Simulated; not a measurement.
In doubt: masses and optical values from hybrid runs of this build are listed as unsure (in some of the runs), which bears on the screening that GW takes from such a start.

Consider MgIn2O4 (Fd-3m).

```yaml
crystal:
  lattice:
    - [0.00000, 4.52984, 4.52984]
    - [4.52984, 0.00000, 4.52984]
    - [4.52984, 4.52984, 0.00000]
  atoms:
    - { symbol: Mg, position: [0.75000, 0.75000, 0.75000] }
    - { symbol: Mg, position: [0.50000, 0.50000, 0.50000] }
    - { symbol: In, position: [0.62500, 0.12500, 0.12500] }
    - { symbol: In, position: [0.12500, 0.12500, 0.12500] }
    - { symbol: In, position: [0.12500, 0.62500, 0.12500] }
    - { symbol: In, position: [0.12500, 0.12500, 0.62500] }
    - { symbol: O, position: [0.36912, 0.36912, 0.36912] }
    - { symbol: O, position: [0.35737, 0.88088, 0.88088] }
    - { symbol: O, position: [0.88088, 0.88088, 0.35737] }
    - { symbol: O, position: [0.88088, 0.35737, 0.88088] }
    - { symbol: O, position: [0.36912, 0.36912, 0.89263] }
    - { symbol: O, position: [0.36912, 0.89263, 0.36912] }
    - { symbol: O, position: [0.88088, 0.88088, 0.88088] }
    - { symbol: O, position: [0.89263, 0.36912, 0.36912] }
```

The cell and positions are those that the Materials Project relaxed with its own functionals (PBE, PBE+U or r2SCAN), kept fixed. PAW set soft_2, made with PBE.

Gaps computed with an electronic-structure code without a self-energy: HSE06 3.30 eV and PBE0 4.00 eV.

Q: What gap should G0W0 on HSE06 give (4×4×4 mesh, 1019 empty bands, screening to 180 eV, default PAW files)?

About 4.00 eV: on its mesh the run moves the gap from 3.30 eV by +0.70 eV. Among the scalar-relativistic levels given, PBE0 is nearest (+0.00 eV). Bands and cutoff are finite, so the gap is not at the basis limit. The miss can reach some tenths of an eV and take either sign; the mesh is an error of its own. The many-body steps are scalar-relativistic: spin-orbit coupling is not in them.

What the underlying runs cost (MgIn2O4, 14 atoms, k-mesh 4×4×4, cutoff 420 eV), all on 1 × NVIDIA H100 80GB HBM3 (shared by up to 6 runs) with 3 threads of AMD EPYC 7R13 (Zen 3), shared host:

| run | level | empty bands | screening cutoff | frequencies | wall time |
| --- | --- | --- | --- | --- | --- |
| SCF and bands | HSE06 | – | – | – | 52 s |
| G0W0 | HSE06 | 1019 | 180 eV | contour deformation | 3 min |
| SCF and bands | PBE0 | – | – | – | 57 s |

[Paths, hosts, dates, memory and timing lines, banners, echoed tables and standing remarks are left out of the program output.]

[Logs are printed without paths, hosts, clocks, repeated set-up lines and the standing remarks that a program may print on its own settings, such as how far it seeks lower states.]

[Runs of the session that timed out or met a known fault of the program may be left out.]

[Cells called generated may have been cut or substituted from an entry of the Crystallography Open Database or the Materials Project.]

[Hosts, paths, dates, database ids (printed as entryN), source tags and the programs' standing remarks are cut or masked in the printed files.]
